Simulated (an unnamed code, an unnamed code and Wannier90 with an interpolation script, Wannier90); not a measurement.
# CaC2 (C2/m): quasiparticle bands by Wannier interpolation, part 4 of 4

Aim: the G0W0 bands of CaC2 (C2/m) along the symmetry lines, with the gap off the mesh.

unnamed code; LDA, Wannier functions and G0W0, plane waves, PAW. Known limits of the many-body steps: not at the basis limit; coarse k mesh.

So far. Step 4 (Wannier functions by Wannier90 (C:2s C:2p) on 12×12×4): Near the gap the model misses directly solved bands by 2.1 meV r.m.s. and by 25 meV at most in the window tested. This tests the starting bands, not the corrections carried with them. Step 5 (G0W0 at every point of the mesh: 6×6×2 mesh, 365 empty …): The gap on the mesh goes from 2.18 eV to 4.16 eV, a correction of +1.98 eV.

## (7) HSE06 bands, for comparison

This step: DFT, HSE06, plane waves, PAW.

Contents of input.yaml:

```yaml
crystal:
  lattice:
    - [3.5788989333, -1.915293625, 0.0]
    - [3.5788989333, 1.915293625, 0.0]
    - [-2.1642492833, 0.0, 7.0929296546]
  atoms:
    - { symbol: Ca, position: [0.79740933, 0.79740933, 0.75351035] }
    - { symbol: Ca, position: [0.20259067, 0.20259067, 0.24648965] }
    - { symbol: C, position: [0.07922243, 0.07922243, 0.56430753] }
    - { symbol: C, position: [0.92077757, 0.92077757, 0.43569247] }
    - { symbol: C, position: [0.45185789, 0.45185789, 0.05825021] }
    - { symbol: C, position: [0.54814211, 0.54814211, 0.94174979] }
kpoints:
  mp_grid: { grid: [4, 4, 2] }
  band_path:
    path:
      - [[0.0, 0.0, 0.0], [-0.32826596, 0.32826596, 0.0]]
      - [[-0.67173404, -0.32826596, 0.0], [-0.5, -0.5, 0.0], [0.0, 0.0, 0.0], [-0.5, -0.5, 0.5], [-0.69378093, -0.30621907, 0.5]]
      - [[-0.30621907, 0.30621907, 0.5], [0.0, 0.0, 0.5], [0.0, 0.0, 0.0]]
      - [[-0.5, 0.0, 0.5], [0.0, 0.0, 0.0], [-0.5, 0.0, 0.0]]
    npoints: 10
hamiltonian:
  xc: hse06
scf:
  occupations: { method: fixed }
  n_extra_bands: 6
output:
  eigenvalues: true
  write_density: true
  write_potential: true
  elf: true
  volumetric_format: npy
```

The run is started by

```sh
$ dft run input.yaml --threads 4 --pin off --max-ram 18432MiB --backend cpu --events-out ev --progress --plain --runs-dir out
```

Numbers of over 12 decimals in the logs are rounded to 6 here.

Output:

```text
[...]
davidson cushion auto → on  (no smearing: the cushion is to keep the highest requested band from converging to the state above it; pin scf.eigensolver.cushion to override)
Crystal: 6 atoms, lattice volume = 97.239 Å³
Basis set: ecut = 420 eV, 1909 PW (Γ)
Bands: 24, of which v1, the nominal top of the filled ones, is band 18 counted from 1 (17 counted from 0)
Symmetry: 4 space group operations
[...]
k-points: 14 of 32
[...]
SCF iter   1: F=—  HF=-4637.446037 eV  |F-HF|=—  |Δ(HF+E_count)|=         —  Δρ=2.13e-3  dr2=4.55e-3  ethr=1.77e-3  ⟨swp⟩=12.9  Hψ=1951  notcnv=0
[...]
SCF iter   3: F=-4637.453303 eV  HF=-4637.452974 eV  |F-HF|=3.28e-4  |Δ(HF+E_count)|=   1.53e-3  Δρ=4.39e-4  dr2=1.67e-4  ethr=2.07e-6  ⟨swp⟩=4.8  Hψ=1012  notcnv=0
SCF 1 stopped early in 3 iterations: F = -4637.453303 eV  dr2 = 1.67e-4
[...]
Exchange kernel: α = 0.2500, screened, ω = 0.2079 Å⁻¹, Wigner–Seitz truncation, v(0) = 1027.9882 eV·Å³, q-mesh 4×4×2, nearest image of the exchange supercell L = 14.83 Å, pair-density grid 20×20×36, without the augmentation charges, whose exchange is taken in its separable form by FFT convolution over the k-point mesh (sized by the pseudopotential files, 24×24×48 at the most), smooth part of the exact exchange by density-matrix convolution
Frozen-core exchange: fock
SCF iter   1: F=—  HF=-4639.132899 eV  |F-HF|=—  |Δ(HF+E_count)|=         —  Δρ=4.99e-3  dr2=1.75e-2  ethr=4.65e-6  ⟨swp⟩=8.6  Hψ=2006  notcnv=0
[...]
SCF iter   7: F=-4639.137636 eV  HF=-4639.137636 eV  |F-HF|=5.90e-7  |Δ(HF+E_count)|=   6.61e-6  Δρ=2.81e-5  dr2=8.74e-7  ethr=5.99e-9  ⟨swp⟩=5.0  Hψ=1164  notcnv=0
SCF 2 stopped early in 7 iterations: F = -4639.137636 eV  dr2 = 8.74e-7
[...]
hybrid outer 1: dexx = +1.503e-2 eV, tail = 3.30e-5 eV
[...]
Frozen-core exchange: fock
SCF iter   1: F=—  HF=-4639.137894 eV  |F-HF|=—  |Δ(HF+E_count)|=         —  Δρ=4.87e-5  dr2=1.05e-6  ethr=4.58e-7  ⟨swp⟩=5.2  Hψ=946  notcnv=0
[...]
SCF iter   3: F=-4639.137894 eV  HF=-4639.137894 eV  |F-HF|=7.77e-9  |Δ(HF+E_count)|=   2.88e-8  Δρ=8.97e-6  dr2=1.99e-8  ethr=4.31e-10  ⟨swp⟩=4.2  Hψ=972  notcnv=0
SCF 3 converged in 3 iterations: F = -4639.137894 eV  dr2 = 1.99e-8
hybrid outer 2: dexx = +8.783e-7 eV, tail = 5.86e-8 eV, Δε = 1.58e-3 eV (about 7.01e-5 eV left of the loop's levels)
[...]
hybrid SCF converged: 2 outer / 10 inner (+3 warm-up), last move |dexx| = 8.78e-7 eV, tail = 5.86e-8 eV
Stability not checked: this state was not tested for a lower state beside it, because the functional holds exact exchange (a hybrid, or Hartree-Fock), whose exchange loop this test does not read (fock_operator; see scf.lower_state_search)
Free energy (F): -4639.137894 eV
Frozen-core exchange: fock
[...]
Internal energy: -4639.137894 eV  (E = F + TS)
E sigma→0 (E₀):  -4639.137894 eV
Fermi energy:    3.347723 eV
[...]
--- Band table (eV; the first three rows and the last of 14) ---
  k-point 0: bands = [... 14 lower, 2.7242, 2.7777, 2.8418, 3.3477, 7.9458, 8.9228, 9.6402, 9.9438, ... 2 higher]
  k-point 1: bands = [... 14 lower, 2.7284, 3.0575, 3.2018, 3.2299, 8.4479, 8.7910, 9.7481, 9.7591, ... 2 higher]
  k-point 2: bands = [... 14 lower, 2.5329, 2.6064, 2.9709, 2.9917, 8.1650, 8.9375, 9.8415, 9.9227, ... 2 higher]
  k-point 13: bands = [... 14 lower, 2.3959, 2.7277, 3.1879, 3.2699, 9.4868, 9.9078, 10.5735, 11.1532, ... 2 higher]
```

The job ended after 3.4 min (4 threads of Arm Neoverse V1, shared host; peak memory 1.2 GiB; 13 min of CPU time).

This step gave:

* filled bands: 18
* gap: 3.589 eV
* valence top at: Γ
* conduction bottom at: L_2
* least direct gap: 4.152 eV

The gap stands +1.45 eV against LDA, and the valence top moves to Γ.

The electronic bands at the labelled points (eV, zero at the top of the highest nominally filled band):

```
     point  band 15  band 16  band 17  band 18  band 19  band 20  band 21  band 22
         Γ    -0.62    -0.57    -0.51     0.00     4.60     5.58     6.29     6.60
   halfway    -1.07    -0.87    -0.41    -0.30     5.42     5.50     5.86     6.27
         C    -1.51    -1.35    -0.51    -0.08     5.85     5.93     6.99     7.31
jump to C2    -1.51    -1.35    -0.51    -0.08     5.85     5.93     6.99     7.31
   halfway    -1.29    -1.03    -0.60    -0.08     5.97     6.79     6.95     7.42
        Y2    -0.97    -0.65    -0.60    -0.16     5.56     6.93     7.08     7.96
   halfway    -0.83    -0.41    -0.40    -0.08     5.53     6.40     6.42     7.29
         Γ    -0.62    -0.57    -0.51     0.00     4.60     5.58     6.29     6.60
   halfway    -0.89    -0.38    -0.34    -0.08     5.90     6.20     6.63     6.68
        M2    -0.95    -0.62    -0.16    -0.08     6.14     6.56     7.23     7.81
   halfway    -1.22    -1.03    -0.24    -0.14     6.49     6.57     6.92     7.25
         D    -1.35    -1.16    -0.36    -0.33     5.12     6.08     6.66     7.84
jump to D2    -1.35    -1.16    -0.36    -0.33     5.12     6.08     6.66     7.84
   halfway    -0.97    -0.82    -0.44    -0.23     4.41     5.19     6.24     7.42
         A    -0.62    -0.29    -0.15    -0.12     5.10     5.44     6.40     6.41
   halfway    -0.75    -0.39    -0.19    -0.12     4.76     5.85     5.94     6.62
         Γ    -0.62    -0.57    -0.51     0.00     4.60     5.58     6.29     6.60
jump to L2    -0.96    -0.76    -0.69    -0.56     3.59     5.87     7.37     8.22
   halfway    -0.98    -0.68    -0.42    -0.25     4.84     5.54     6.44     6.65
         Γ    -0.62    -0.57    -0.51     0.00     4.60     5.58     6.29     6.60
   halfway    -0.81    -0.74    -0.38    -0.36     4.82     5.59     6.49     6.58
        V2    -1.01    -0.90    -0.52    -0.31     4.60     5.19     6.50     7.61
```

## (8) Results

```yaml
lda_gap: 2.11 eV
g0w0_gap_over_the_zone: 4.07 eV, indirect
least_direct_g0w0_gap_in_the_model: 4.64 eV
gw_settings: 6×6×2 mesh, 365 empty bands, screening to 140 eV
known_limits: not at the basis limit; coarse k mesh
```

What this shows: The Wannier model follows the LDA bands to 2 meV r.m.s. near the gap. The G0W0 gap over the zone is 4.07 eV, indirect, from k = (-0.358, -0.358, 0.239) to L2; on the mesh alone it is 4.16 eV, and a rigid shift of the LDA bands would give 4.09 eV. The valence width in the model goes from 12.12 eV to 12.54 eV. At the band edge the lightest electron mass is 0.36 m_e at the start and 0.39 m_e in G0W0; the G0W0 masses rest on corrections from the 6×6×2 mesh alone and are rough. HSE06 gives a gap of 3.59 eV on the same path. Bands and cutoff are finite, so the gap is not at the basis limit. The miss can reach some tenths of an eV and take either sign; the mesh is an error of its own. Above the frozen window of the model the interpolated levels need not meet the computed ones, even at points of the mesh. The 6×6×2 mesh is coarse for this cell (its supercell is 15 Å along the shortest edge). The RPA ε∞ on it, from the LDA start, is 3.48, 3.93 and 4.05; such meshes misread the long-range screening, most where the gap is narrow.

[Paths, hosts, dates, memory and timing lines, banners, echoed tables and standing remarks are left out of the program output.]

[Logs are printed without paths, hosts, clocks, repeated set-up lines and the standing remarks that a program may print on its own settings, such as how far it seeks lower states.]

[Runs of the session that timed out or met a known fault of the program may be left out.]

[Hosts, paths, dates, database ids (printed as entryN), source tags and the programs' standing remarks are cut or masked in the printed files.]
